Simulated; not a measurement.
# Br_Cl in ThCl4 (I4_1/amd), charge −1

Aim: the structure, spin and electronic states of Br_Cl in ThCl4 (I4_1/amd) with charge −1. The model is a cell of 80 host atoms with 1 Cl taken out and 1 Br put in.

Main program and level: unnamed code; plane-wave PAW DFT, PBEsol; relaxation and single points of a defect supercell at fixed charge in a uniform background.

### Step 1. The structure

The cell holds 80 atoms: 16 Th, 63 Cl and 1 Br. Its edges and angles: a = 14.105 Å, b = 14.105 Å, c = 14.105 Å, α = 106.4°, β = 106.4°, γ = 115.8°. It derives from ThCl4 (space group I4_1/amd). Nearest the centre at fractional (0.621, 0.463, 0.657): Br53 at 0.00 Å, Th72 at 2.71 Å, Th71 at 2.89 Å, Cl59 at 3.13 Å, Cl76 at 3.16 Å, Cl55 at 3.46 Å, Cl58 at 3.46 Å, Cl54 at 3.61 Å. The cell carries charge −1.

Structure file:

```xyz
80
Lattice="-8.4479 8.4479 7.4973 8.4479 -8.4479 7.4973 8.4479 8.4479 -7.4973" Properties=species:S:1:pos:R:3 pbc="T T T"
Th    0.0000    4.2239    1.8743
Th    0.0000    0.0000    0.0000
Cl    4.2239   -1.5671    3.2005
Cl    1.5671    0.0000    5.0748
Cl    2.6568    0.0000    0.5482
Cl    0.0000    1.5671    2.4225
Cl    4.2239    2.6568   -1.3261
Cl    5.7911    0.0000    0.5482
Cl    4.2239    1.5671    3.2005
Cl    2.6568    4.2239    1.3261
Th    4.2239    8.4479   -1.8743
Th    4.2239    4.2239   -3.7487
Cl    8.4479    2.6568   -0.5482
Cl    5.7911    4.2239    1.3261
Cl    6.8807    4.2239   -3.2005
Cl    4.2239    5.7911   -1.3261
Cl    8.4479    6.8807   -5.0748
Cl   10.0150    4.2239   -3.2005
Cl    8.4479    5.7911   -0.5482
Cl    6.8807    8.4479   -2.4225
Th    4.2239    0.0000    5.6230
Th    4.2239   -4.2239    3.7487
Cl    8.4479   -5.7911    6.9491
Cl    5.7911   -4.2239    8.8235
Cl    6.8807   -4.2239    4.2969
Cl    4.2239   -2.6568    6.1712
Cl    8.4479   -1.5671    2.4225
Cl   10.0150   -4.2239    4.2969
Cl    8.4479   -2.6568    6.9491
Cl    6.8807    0.0000    5.0748
Th    8.4479    4.2239    1.8743
Th    8.4479    0.0000    0.0000
Cl   12.6718   -1.5671    3.2005
Cl   10.0150    0.0000    5.0748
Cl   11.1046    0.0000    0.5482
Cl    8.4479    1.5671    2.4225
Cl   12.6718    2.6568   -1.3261
Cl   14.2389    0.0000    0.5482
Cl   12.6718    1.5671    3.2005
Cl   11.1046    4.2239    1.3261
Th   -4.2239    8.4479    5.6230
Th   -4.2239    4.2239    3.7487
Cl    0.0000    2.6568    6.9491
Cl   -2.6568    4.2239    8.8235
Cl   -1.5671    4.2239    4.2969
Cl   -4.2239    5.7911    6.1712
Cl    0.0000    6.8807    2.4225
Cl    1.5671    4.2239    4.2969
Cl    0.0000    5.7911    6.9491
Cl   -1.5671    8.4479    5.0748
Th    0.0000   12.6718    1.8743
Th    0.0000    8.4479    0.0000
Br    4.2239    6.8807    3.2005
Cl    1.5671    8.4479    5.0748
Cl    2.6568    8.4479    0.5482
Cl    0.0000   10.0150    2.4225
Cl    4.2239   11.1046   -1.3261
Cl    5.7911    8.4479    0.5482
Cl    4.2239   10.0150    3.2005
Cl    2.6568   12.6718    1.3261
Th    0.0000    4.2239    9.3717
Th    0.0000    0.0000    7.4973
Cl    4.2239   -1.5671   10.6978
Cl    1.5671    0.0000   12.5721
Cl    2.6568    0.0000    8.0455
Cl    0.0000    1.5671    9.9199
Cl    4.2239    2.6568    6.1712
Cl    5.7911    0.0000    8.0455
Cl    4.2239    1.5671   10.6978
Cl    2.6568    4.2239    8.8235
Th    4.2239    8.4479    5.6230
Th    4.2239    4.2239    3.7487
Cl    8.4479    2.6568    6.9491
Cl    5.7911    4.2239    8.8235
Cl    6.8807    4.2239    4.2969
Cl    4.2239    5.7911    6.1712
Cl    8.4479    6.8807    2.4225
Cl   10.0150    4.2239    4.2969
Cl    8.4479    5.7911    6.9491
Cl    6.8807    8.4479    5.0748
```

The host's dielectric constants go in as inputs: (4.05, 4.05, 3.65) for the electrons alone, (11.69, 11.69, 6.61) with the ions, from a response run on this crystal (DFPT, PBEsol) at that run's own cell.

The cell's shortest repeat is 14.1 Å.

The total moment is held at 1 μB.

### Step 2. Relaxation, PBEsol

Random displacements of about 0.05 Å break the site symmetry at the start, so that the relaxation can reach a distorted minimum if there is one. Forces are taken at the zone centre alone. The cell holds 1 electron more than the neutral one, with a uniform background that keeps it neutral on the whole. The electron count is odd, so at least one spin is unpaired; this run locks the moment at 1 μB.

Input file qm1_M1.relax/input.yaml:

```yaml
crystal:
  lattice:
    - [-4.22392626, 4.22392626, 3.74866518]
    - [4.22392626, -4.22392626, 3.74866518]
    - [4.22392626, 4.22392626, -3.74866518]
  atoms:
    - { symbol: Th, position: [0.75, 0.25, 0.5] }
    - { symbol: Th, position: [0.0, 0.0, 0.0] }
    - { symbol: Cl, position: [0.241373, 0.92688, 0.314493] }
    - { symbol: Cl, position: [0.67688, 0.862387, 0.185507] }
    - { symbol: Cl, position: [0.07312, 0.387613, 0.314493] }
    - { symbol: Cl, position: [0.508627, 0.32312, 0.185507] }
    - { symbol: Cl, position: [0.137613, 0.32312, 0.814493] }
    - { symbol: Cl, position: [0.07312, 0.758627, 0.685507] }
    - { symbol: Cl, position: [0.612387, 0.92688, 0.685507] }
    - { symbol: Cl, position: [0.67688, 0.491373, 0.814493] }
  supercell: [2, 2, 2]
  defects: [{ substitution: { at: 52, symbol: Br } }]
total_charge: -1
basis:
  ecutwfc: 420
  xc_grid: 2
hamiltonian:
  xc: pbesol
  pseudopotentials: { kind: paw, paw: { folder: soft_1 }, xc_functional: pbe }
kpoints:
  mp_grid: { grid: [1, 1, 1] }
magnetization:
  spin_polarized: true
  initial_magnetization: 1
  spin_locking: { lock_magnetization: hard }
scf:
  occupations: { method: fixed }
  max_iter: 100
output:
  forces: true
  charged_corrections:
    epsilon: [4.05, 4.05, 3.65]
    static_epsilon: [11.69, 11.69, 6.61]
    defect_position: [0.620686, 0.46344, 0.657247]
relax:
  f_tol: 0.02
  max_steps: 60
  random_displacement: { amplitude: 0.05, seed: 7952 }
checkpoint:
  write: "../qm1_M1.relax.run"
  compress: false
  write_wavefunctions: true
  write_every: 100000
```

The run is started by

```bash
$ dft run input.yaml --threads 8 --pin off --max-ram 17899MiB --backend cpu --events-out ev --progress --plain --runs-dir out
```

Numbers of over 12 decimals in the logs are rounded to 6 here.

Output:

```text
[... repeated set-up lines and file paths are left out, and long positions are rounded to six places ...]
Engine: dft, aarch64-unknown-linux-gnu
Pseudopotentials: kind: paw
Pseudopotential: Th, paw, valence charge 12, recommended cutoff 420 eV (normal), soft_1/Th.paw
Pseudopotential: Cl, paw, valence charge 7, recommended cutoff 420 eV (normal), soft_1/Cl.paw
Pseudopotential: Br, paw, valence charge 7, recommended cutoff 420 eV (normal), soft_1/Br.paw
Functional definition: PBEsol
  exchange = pbesol_x
  correlation = pbesol_c
Crystal: 80 atoms, lattice volume = 2140.224 Å³
Basis set: ecut = 420 eV, 41909 PW (Γ), exchange–correlation on 192×192×192 points (8 copies of the dense FFT grid, shifted against one another)
Bands: 401, of which v1, the nominal top of the filled ones, is band 321 counted from 1 (320 counted from 0)
Symmetry: 1 space group operations
k-points: 1
Non-local potential: Th, projectors of the file, l = 0: 3, l = 1: 2, l = 2: 2, l = 3: 3
Non-local potential: Cl, projectors of the file, l = 0: 2, l = 1: 2, l = 2: 1
Non-local potential: Br, projectors of the file, l = 0: 2, l = 1: 2, l = 2: 2
PAW form: soft (Blöchl's): semilocal exchange-correlation on the pseudo side does not see the compensation charge
PAW frozen core: Th, regenerated for the run's functional, and the local potential with it (the file was generated under x = pbe(κ = 0.804, μ = 0.219515), c = pbe(β = 0.066725))
PAW frozen core: Cl, regenerated for the run's functional, and the local potential with it (the file was generated under x = pbe(κ = 0.804, μ = 0.219515), c = pbe(β = 0.066725))
PAW frozen core: Br, regenerated for the run's functional, and the local potential with it (the file was generated under x = pbe(κ = 0.804, μ = 0.219515), c = pbe(β = 0.066725))
PAW one-centre angular grid: Th, 590 points (default); XC on 64 Gauss nodes
PAW one-centre angular grid: Cl, 110 points (default); XC on 64 Gauss nodes
PAW one-centre angular grid: Br, 110 points (default); XC on 64 Gauss nodes
Initial density: superposition of atomic densities (chi_scale 0.1, normalization cell, long waves kept (reshape's long-wave potential 0.02 eV rms))
Starting moments: Σ|m| = 1 μB on 80 of 80 sites
Initial wavefunctions: pseudopotential atomic-orbital guess
Functional: x = pbesol(κ = 0.804, μ = 0.123457), c = pbesol(β = 0.046)
SCF iter   1: F=—  HF=-278740.284211 eV  |F-HF|=—  |Δ(HF+E_count)|=         —  Δρ=2.21e-2 (↑2.21e-2 ↓2.07e-2)  dr2=1.19e2  dr2_m=5.37e-2  M=1.000 μB ∫|m|=1.037 μB  β_m=0.30  ethr=3.10e-3  ⟨swp⟩=4.0  Hψ=2726  notcnv=0  defer=70
preconditioner: auto → Resta (q_TF=auto, 2.232 Å⁻¹)  ε∞=7.6  [insulator: Δε(μ)=0.027 eV  Ē_g=7.072 eV  n_scr=368 (ndim 8)  ℏωp=18.2 eV  f_vac=0.012  ε∞_Penn≈7.6]
spin=Collinear: Resta preconditioning applied to the charge; magnetization (m = ρ↑ − ρ↓) channel mixes plain (no charge-response kernel on spin).
SCF iter   2: F=—  HF=-278723.696774 eV  |F-HF|=—  |Δ(HF+E_count)|=    1.66e1  Δρ=1.18e-2 (↑1.18e-2 ↓1.04e-2)  dr2=2.84e1  dr2_m=1.11e-1  M=1.000 μB ∫|m|=1.042 μB  β_m=0.41  ethr=3.10e-3  ⟨swp⟩=3.0  Hψ=1443  notcnv=0  defer=110
SCF iter   3: F=—  HF=-278718.760767 eV  |F-HF|=—  |Δ(HF+E_count)|=    4.94e0  Δρ=9.01e-3 (↑9.01e-3 ↓4.54e-3)  dr2=8.07e0  dr2_m=2.83e-1  M=1.000 μB ∫|m|=1.426 μB  β_m=0.42  ethr=3.10e-3  ⟨swp⟩=3.0  Hψ=1740  notcnv=0  defer=138
SCF iter   4: F=—  HF=-278717.964082 eV  |F-HF|=—  |Δ(HF+E_count)|=   7.97e-1  Δρ=5.65e-3 (↑5.65e-3 ↓2.74e-3)  dr2=2.87e0  dr2_m=1.13e-1  M=1.000 μB ∫|m|=1.099 μB  β_m=0.46  ethr=1.26e-3  ⟨swp⟩=3.5  Hψ=2330  notcnv=0  defer=139
SCF iter   5: F=—  HF=-278717.666348 eV  |F-HF|=—  |Δ(HF+E_count)|=   2.98e-1  Δρ=4.72e-3 (↑4.72e-3 ↓1.64e-3)  dr2=1.70e0  dr2_m=9.42e-2  M=1.000 μB ∫|m|=1.104 μB  β_m=0.50  ethr=4.48e-4  ⟨swp⟩=4.5  Hψ=1884  notcnv=0  defer=142
SCF iter   6: F=—  HF=-278717.680634 eV  |F-HF|=—  |Δ(HF+E_count)|=   1.43e-2  Δρ=5.17e-3 (↑5.17e-3 ↓1.10e-3)  dr2=1.83e0  dr2_m=1.18e-1  M=1.000 μB ∫|m|=1.112 μB  β_m=0.44  ethr=2.65e-4  ⟨swp⟩=5.0  Hψ=2413  notcnv=0  defer=146
SCF iter   7: F=—  HF=-278717.645189 eV  |F-HF|=—  |Δ(HF+E_count)|=   3.54e-2  Δρ=4.04e-3 (↑4.04e-3 ↓8.65e-4)  dr2=1.06e0  dr2_m=7.64e-2  M=1.000 μB ∫|m|=1.152 μB  β_m=0.45  ethr=2.65e-4  ⟨swp⟩=3.5  Hψ=2018  notcnv=0  defer=139
SCF iter   8: F=—  HF=-278717.632279 eV  |F-HF|=—  |Δ(HF+E_count)|=   1.29e-2  Δρ=2.85e-3 (↑2.85e-3 ↓6.32e-4)  dr2=5.17e-1  dr2_m=3.63e-2  M=1.000 μB ∫|m|=1.111 μB  β_m=0.41  ethr=1.66e-4  ⟨swp⟩=4.0  Hψ=1817  notcnv=0  defer=131
SCF iter   9: F=—  HF=-278717.626632 eV  |F-HF|=—  |Δ(HF+E_count)|=   5.65e-3  Δρ=3.51e-3 (↑3.51e-3 ↓4.36e-4)  dr2=7.70e-1  dr2_m=5.83e-2  M=1.000 μB ∫|m|=1.124 μB  β_m=0.43  ethr=8.06e-5  ⟨swp⟩=4.0  Hψ=772  notcnv=0  defer=157
SCF iter  10: F=—  HF=-278717.641992 eV  |F-HF|=—  |Δ(HF+E_count)|=   1.54e-2  Δρ=3.53e-3 (↑3.53e-3 ↓3.08e-4)  dr2=7.98e-1  dr2_m=6.03e-2  M=1.000 μB ∫|m|=1.128 μB  β_m=0.49  ethr=8.06e-5  ⟨swp⟩=4.5  Hψ=856  notcnv=0  defer=157
SCF iter  11: F=—  HF=-278717.655976 eV  |F-HF|=—  |Δ(HF+E_count)|=   1.40e-2  Δρ=2.54e-3 (↑2.54e-3 ↓2.51e-4)  dr2=3.69e-1  dr2_m=3.03e-2  M=1.000 μB ∫|m|=1.115 μB  β_m=0.37  ethr=8.06e-5  ⟨swp⟩=5.5  Hψ=905  notcnv=0  defer=157
SCF iter  12: F=—  HF=-278717.666197 eV  |F-HF|=—  |Δ(HF+E_count)|=   1.02e-2  Δρ=4.08e-3 (↑4.08e-3 ↓1.50e-4)  dr2=1.08e0  dr2_m=8.11e-2  M=1.000 μB ∫|m|=1.130 μB  β_m=0.30  ethr=5.75e-5  ⟨swp⟩=4.0  Hψ=847  notcnv=0  defer=157  recentre
SCF iter  13: F=—  HF=-278717.642778 eV  |F-HF|=—  |Δ(HF+E_count)|=   2.34e-2  Δρ=1.87e-3 (↑1.87e-3 ↓1.90e-4)  dr2=1.85e-1  dr2_m=1.69e-2  M=1.000 μB ∫|m|=1.113 μB  β_m=0.41  ethr=5.75e-5  ⟨swp⟩=4.5  Hψ=756  notcnv=0  defer=154
SCF iter  14: F=—  HF=-278717.639719 eV  |F-HF|=—  |Δ(HF+E_count)|=   3.06e-3  Δρ=1.23e-3 (↑1.23e-3 ↓1.39e-4)  dr2=7.03e-2  dr2_m=7.39e-3  M=1.000 μB ∫|m|=1.113 μB  β_m=0.59  ethr=2.88e-5  ⟨swp⟩=4.5  Hψ=755  notcnv=0  defer=157
SCF iter  15: F=—  HF=-278717.644417 eV  |F-HF|=—  |Δ(HF+E_count)|=   4.70e-3  Δρ=1.28e-3 (↑1.28e-3 ↓9.90e-5)  dr2=1.04e-1  dr2_m=7.80e-3  M=1.000 μB ∫|m|=1.119 μB  β_m=0.47  ethr=1.10e-5  ⟨swp⟩=4.5  Hψ=914  notcnv=0  defer=157
SCF iter  16: F=—  HF=-278717.641125 eV  |F-HF|=—  |Δ(HF+E_count)|=   3.29e-3  Δρ=9.60e-4 (↑9.60e-4 ↓6.73e-5)  dr2=5.21e-2  dr2_m=4.50e-3  M=1.000 μB ∫|m|=1.118 μB  β_m=0.41  ethr=1.10e-5  ⟨swp⟩=4.5  Hψ=747  notcnv=0  defer=157
SCF iter  17: F=—  HF=-278717.642413 eV  |F-HF|=—  |Δ(HF+E_count)|=   1.29e-3  Δρ=1.49e-3 (↑1.49e-3 ↓4.77e-5)  dr2=1.22e-1  dr2_m=1.09e-2  M=1.000 μB ∫|m|=1.123 μB  β_m=0.41  ethr=8.13e-6  ⟨swp⟩=3.5  Hψ=737  notcnv=0  defer=157  recentre
[...]
SCF iter   2: F=—  HF=-278718.291261 eV  |F-HF|=—  |Δ(HF+E_count)|=   3.34e-4  Δρ=1.90e-4 (↑1.90e-4 ↓1.84e-4)  dr2=2.20e-3  dr2_m=6.97e-6  M=1.000 μB ∫|m|=1.122 μB  β_m=0.61  ethr=6.87e-7  ⟨swp⟩=3.0  Hψ=1301  notcnv=0  defer=157
SCF iter   3: F=—  HF=-278718.291349 eV  |F-HF|=—  |Δ(HF+E_count)|=   8.82e-5  Δρ=2.60e-4 (↑2.60e-4 ↓5.06e-5)  dr2=4.83e-3  dr2_m=2.98e-4  M=1.000 μB ∫|m|=1.122 μB  β_m=0.43  ethr=3.44e-7  ⟨swp⟩=4.5  Hψ=1460  notcnv=0  defer=157  recentre
SCF iter   4: F=—  HF=-278718.291102 eV  |F-HF|=—  |Δ(HF+E_count)|=   2.47e-4  Δρ=4.29e-5 (↑4.29e-5 ↓3.14e-5)  dr2=1.59e-4  dr2_m=3.89e-6  M=1.000 μB ∫|m|=1.122 μB  β_m=0.54  ethr=3.44e-7  ⟨swp⟩=3.5  Hψ=827  notcnv=0  defer=156
SCF iter   5: F=—  HF=-278718.291137 eV  |F-HF|=—  |Δ(HF+E_count)|=   3.51e-5  Δρ=2.31e-5 (↑2.31e-5 ↓1.09e-5)  dr2=4.48e-5  dr2_m=1.82e-6  M=1.000 μB ∫|m|=1.122 μB  β_m=0.53  ethr=2.47e-8  ⟨swp⟩=3.5  Hψ=1242  notcnv=0  defer=121
SCF iter   6: F=—  HF=-278718.290885 eV  |F-HF|=—  |Δ(HF+E_count)|=   2.53e-4  Δρ=1.77e-5 (↑1.77e-5 ↓5.65e-6)  dr2=2.37e-5  dr2_m=1.26e-6  M=1.000 μB ∫|m|=1.122 μB  β_m=0.46  ethr=6.98e-9  ⟨swp⟩=3.5  Hψ=1024  notcnv=0  defer=104
SCF iter   7: F=—  HF=-278718.290885 eV  |F-HF|=—  |Δ(HF+E_count)|=   2.84e-8  Δρ=4.55e-6 (↑4.55e-6 ↓3.98e-6)  dr2=1.57e-6  dr2_m=2.40e-8  M=1.000 μB ∫|m|=1.122 μB  β_m=0.63  ethr=3.70e-9  ⟨swp⟩=3.0  Hψ=745  notcnv=0  defer=103
SCF iter   8: F=—  HF=-278718.290886 eV  |F-HF|=—  |Δ(HF+E_count)|=   1.26e-6  Δρ=3.17e-6 (↑3.17e-6 ↓1.71e-6)  dr2=8.71e-7  dr2_m=2.94e-8  M=1.000 μB ∫|m|=1.122 μB  β_m=0.64  ethr=2.46e-10  ⟨swp⟩=3.0  Hψ=1126  notcnv=0  defer=103
SCF iter   9: F=—  HF=-278718.290886 eV  |F-HF|=—  |Δ(HF+E_count)|=   3.31e-7  Δρ=1.81e-6 (↑1.81e-6 ↓6.87e-7)  dr2=2.49e-7  dr2_m=1.20e-8  M=1.000 μB ∫|m|=1.122 μB  β_m=0.59  ethr=1.36e-10  ⟨swp⟩=2.5  Hψ=1086  notcnv=0  defer=103
iter 10 did not close the SCF: its close was put off for a magnetic moment that had not settled (scf_convergence_deferred on its scf_iter line)
SCF iter  10: F=-278718.290886 eV  HF=-278718.290886 eV  |F-HF|=2.79e-8  |Δ(HF+E_count)|=   4.30e-8  Δρ=9.82e-7 (↑9.82e-7 ↓3.51e-7)  dr2=7.33e-8  dr2_m=3.84e-9  M=1.000 μB ∫|m|=1.122 μB  β_m=0.58  ethr=1.56e-11  ⟨swp⟩=5.5  Hψ=1881  notcnv=0
iter 11 did not close the SCF: its close was put off for a magnetic moment that had not settled (scf_convergence_deferred on its scf_iter line)
SCF iter  11: F=-278718.290886 eV  HF=-278718.290886 eV  |F-HF|=2.80e-8  |Δ(HF+E_count)|=   1.53e-8  Δρ=7.80e-7 (↑7.80e-7 ↓2.32e-7)  dr2=4.78e-8  dr2_m=2.52e-9  M=1.000 μB ∫|m|=1.122 μB  β_m=0.49  ethr=1.14e-11  ⟨swp⟩=3.0  Hψ=2273  notcnv=0
SCF iter  12: F=-278718.290886 eV  HF=-278718.290886 eV  |F-HF|=1.05e-9  |Δ(HF+E_count)|=   3.73e-9  Δρ=2.72e-7 (↑2.72e-7 ↓1.51e-7)  dr2=6.44e-9  dr2_m=2.30e-10  M=1.000 μB ∫|m|=1.122 μB  ethr=7.46e-12  ⟨swp⟩=2.0  Hψ=1556  notcnv=0
SCF 5 converged in 12 iterations: F = -278718.290886 eV  dr2 = 6.44e-9
relax step   5: F+E_penalty+E_count = -278718.29088627 eV  Δ(F+E_penalty+E_count) = -1.492e-3 eV  max|allowed force component| = 6.089e-3 eV/Å  Δτ_max = 0.0291 Å  (12 SCF iters, accepted)
NSCF: frozen V_eff on 1 k-points
the band table was solved once a step of the walk had ended and its energy, with any forces and stress, was formed, with the checks that follow a solve (3587 applications of the Hamiltonian). They found nothing against the state; [...]
SCF converged after 12 iterations
Stability checked in part: among states of this total moment the steps that led to this state did not find it unstable. No probe was made; neither looks for a lower state of another moment (fixed_total_moment; see scf.lower_state_search)
Magnetization: 1.0000 μB (321.0000 up, 320.0000 down)
Absolute magnetization: 1.1162 μB (∫|ρ↑−ρ↓|, with the PAW one-centre terms)
Spin contamination: 0.0002 ħ² per cell (⟨S²⟩ above its minimum at these occupations)
Per-site moments (μB) at R_I (Å): [(0.040012, 1.116989), (0.040310, 1.118822), (0.000182255, 1.115706), [... 77 left out ...]
Free energy (F): -278718.290886 eV
Harris-Foulkes:  -278718.290886 eV  (|F-HF|=1.05e-9)
Internal energy: -278718.290886 eV  (E = F + TS)
E sigma→0 (E₀):  -278718.290886 eV
Fermi energy:    8.015565 (↑ 8.015565, ↓ 4.236299) eV
--- Per-component energies (eV) ---
  E_band       = -2433.194697
  E_kinetic    = 13318.788198
  E_local      = -24440.551306  (includes V_loc(G=0)·N_el)
  E_nonlocal   = 4475.403456
  E_hartree    = 7746.218275
  E_xc         = -16397.951763
  E_vxc        = -10285.038738  (∫ρ·V_xc dr)
  E_paw        = -229467.005726  (= ΣΔE_a)
  E_vpaw       = -994.239503  (= ΣTr[D̂ρ^β])
  E_aug_tail   = 0.006932  (compensation charges beyond the density's cutoff)
  E_ewald      = -33960.426161
  E_core_change = 7.227208  (= ΣΔE_core)
  E_smearing   = -0.000000  (= −TS)
  E_closure    = 0.000000  (closes the sum)
  E_deformation_potential = -12.260884  (in the stress; not in F)
  Σ components = -278718.290886   (vs F -278718.290886, Δ=0.00e0)
--- Forces (eV/Å), atoms counted from 1 ---
  atom   1  Th     0.00100701     0.00052834     0.00285838
  atom   2  Th     0.00168505    -0.00045575     0.00506725
  [... 7 atoms left out ...]
  atom  10  Cl     0.00049920    -0.00108790     0.00011411
  [... 42 atoms left out ...]
  atom  53  Br     0.00120261    -0.00372135     0.00157730
  atom  54  Cl     0.00008747    -0.00087133    -0.00183828
  atom  55  Cl    -0.00098044     0.00204072    -0.00056466
  [... 2 atoms left out ...]
  atom  58  Cl     0.00083948     0.00140532     0.00114738
  atom  59  Cl    -0.00139502    -0.00007927    -0.00015042
  [... 11 atoms left out ...]
  atom  71  Th    -0.00059337     0.00369587     0.00608893
  atom  72  Th    -0.00246945     0.00313795    -0.00163213
  [... 3 atoms left out ...]
  atom  76  Cl     0.00059615    -0.00009474    -0.00292417
  [... 3 atoms left out ...]
  atom  80  Cl    -0.00070122    -0.00059870    -0.00278466
  max |Σ_I F_I| component: 7.27e-6 eV/Å
--- Charged-cell corrections in eV (Makov–Payne, q = -1.000 e, ε = [11.690, 11.690, 6.610]) ---
  F (periodic)     = -278718.290886  (uncorrected; the corrections below are reported, never added to it)
  E_corr1          = +0.166913  (monopole, q²α_M/2ε̄L, of the cell on which ε is isotropic)
  F Makov-Payne    = -278718.123973  (F + E_corr1; no measured alignment; for a localised charge, not one spread in a band: unchecked)
  no potential alignment in this run, which stands beside a crystal: run the host's input off dft write-host-input, and read the two finished runs by dft place-levels (neither reads a slab, a wire or a sheet, whose cell leaves a vacuum)
--- Band table (eV) ---
  k-point 0 ↑: bands = ["-33.7379", "-33.7358", "-33.7352", "-33.7351", [... 393 left out ...] "8.5106", "8.5148", "8.5195", "8.5214"]
  k-point 0 ↓: bands = ["-33.7108", "-33.7088", "-33.7080", "-33.7077", [... 393 left out ...] "8.5346", "8.5362", "8.5386", "8.5460"]
--- Relaxed structure (5 steps of the walk, 5 accepted, 0 SCFs on fresh bases) ---
  F+E_penalty+E_count = -278718.29088627 eV   max|allowed force component| = 6.089e-3 eV/Å
  atoms:
    - { symbol: Th, position: [0.374792, 0.125568, 0.250290] }
    - { symbol: Th, position: [1.2877496711348219e-5, 0.000459, 0.000315] }
    [... 7 atoms left out ...]
    - { symbol: Cl, position: [0.332353, 0.245329, 0.401635] }
    [... 42 atoms left out ...]
    - { symbol: Br, position: [0.611930, 0.453060, 0.657630] }
    - { symbol: Cl, position: [0.841971, 0.432062, 0.596166] }
    - { symbol: Cl, position: [0.542255, 0.192744, 0.664611] }
    [... 2 atoms left out ...]
    - { symbol: Cl, position: [0.540925, 0.378267, 0.848687] }
    - { symbol: Cl, position: [0.808074, 0.465373, 0.845248] }
    [... 11 atoms left out ...]
    - { symbol: Th, position: [0.876867, 0.626955, 0.750507] }
    - { symbol: Th, position: [0.496214, 0.500924, 0.495898] }
    [... 3 atoms left out ...]
    - { symbol: Cl, position: [0.752230, 0.660545, 0.592621] }
    [... 3 atoms left out ...]
    - { symbol: Cl, position: [0.840691, 0.746422, 0.909271] }
```

It took 2.5 min on 8 threads of Arm Neoverse V2, shared host; peak memory 4.7 GiB.

Relaxation path:

```
step  energy less that of the first step (eV)  largest force component (eV/Å)
   1                                   0.0000                          0.8128
   2                                  -0.3777                          0.7072
   3                                  -0.6420                          0.1207
   4                                  -0.6480                          0.0359
   5                                  -0.6495                          0.0061
```

The atoms that moved most (Å, from the sites as typed, ahead of the random displacement, the mean shift of all atoms taken out):

```
atom      dx      dy      dz  length
Br53  -0.015   0.018  -0.145   0.147
Cl55   0.000   0.120  -0.019   0.122
Cl58  -0.001   0.097  -0.018   0.098
Cl10  -0.004  -0.095  -0.005   0.095
Cl14   0.002  -0.094  -0.003   0.094
Cl47   0.088   0.001   0.000   0.088
Th72   0.000  -0.074   0.011   0.074
Cl77  -0.070   0.001   0.001   0.070
```

The largest force component ends at 0.0061 eV/Å, within the tolerance of 0.02 eV/Å. The energy fell by 0.65 eV, counted from the randomly displaced start.

Neighbours of Br53 at the end:

```
atom  distance (Å)
Th72         2.837
Th71         3.024
Cl59         3.142
Cl76         3.290
Cl55         3.403
Cl58         3.404
Cl10         3.619
Cl14         3.630
```

[end of part 1 of 2]

[Logs are printed without paths, hosts, clocks, repeated set-up lines and the standing remarks that a program may print on its own settings, such as how far it seeks lower states.]

[Hosts, paths, dates, database ids (printed as entryN), source tags and the programs' standing remarks are cut or masked in the printed files.]

[A defect's name tells the site on which it was built; relaxed atoms can leave that site.]

[For some hosts the program warned that the k-mesh of the response run may be too coarse for force constants and the static dielectric constant; such warnings are not shown here.]
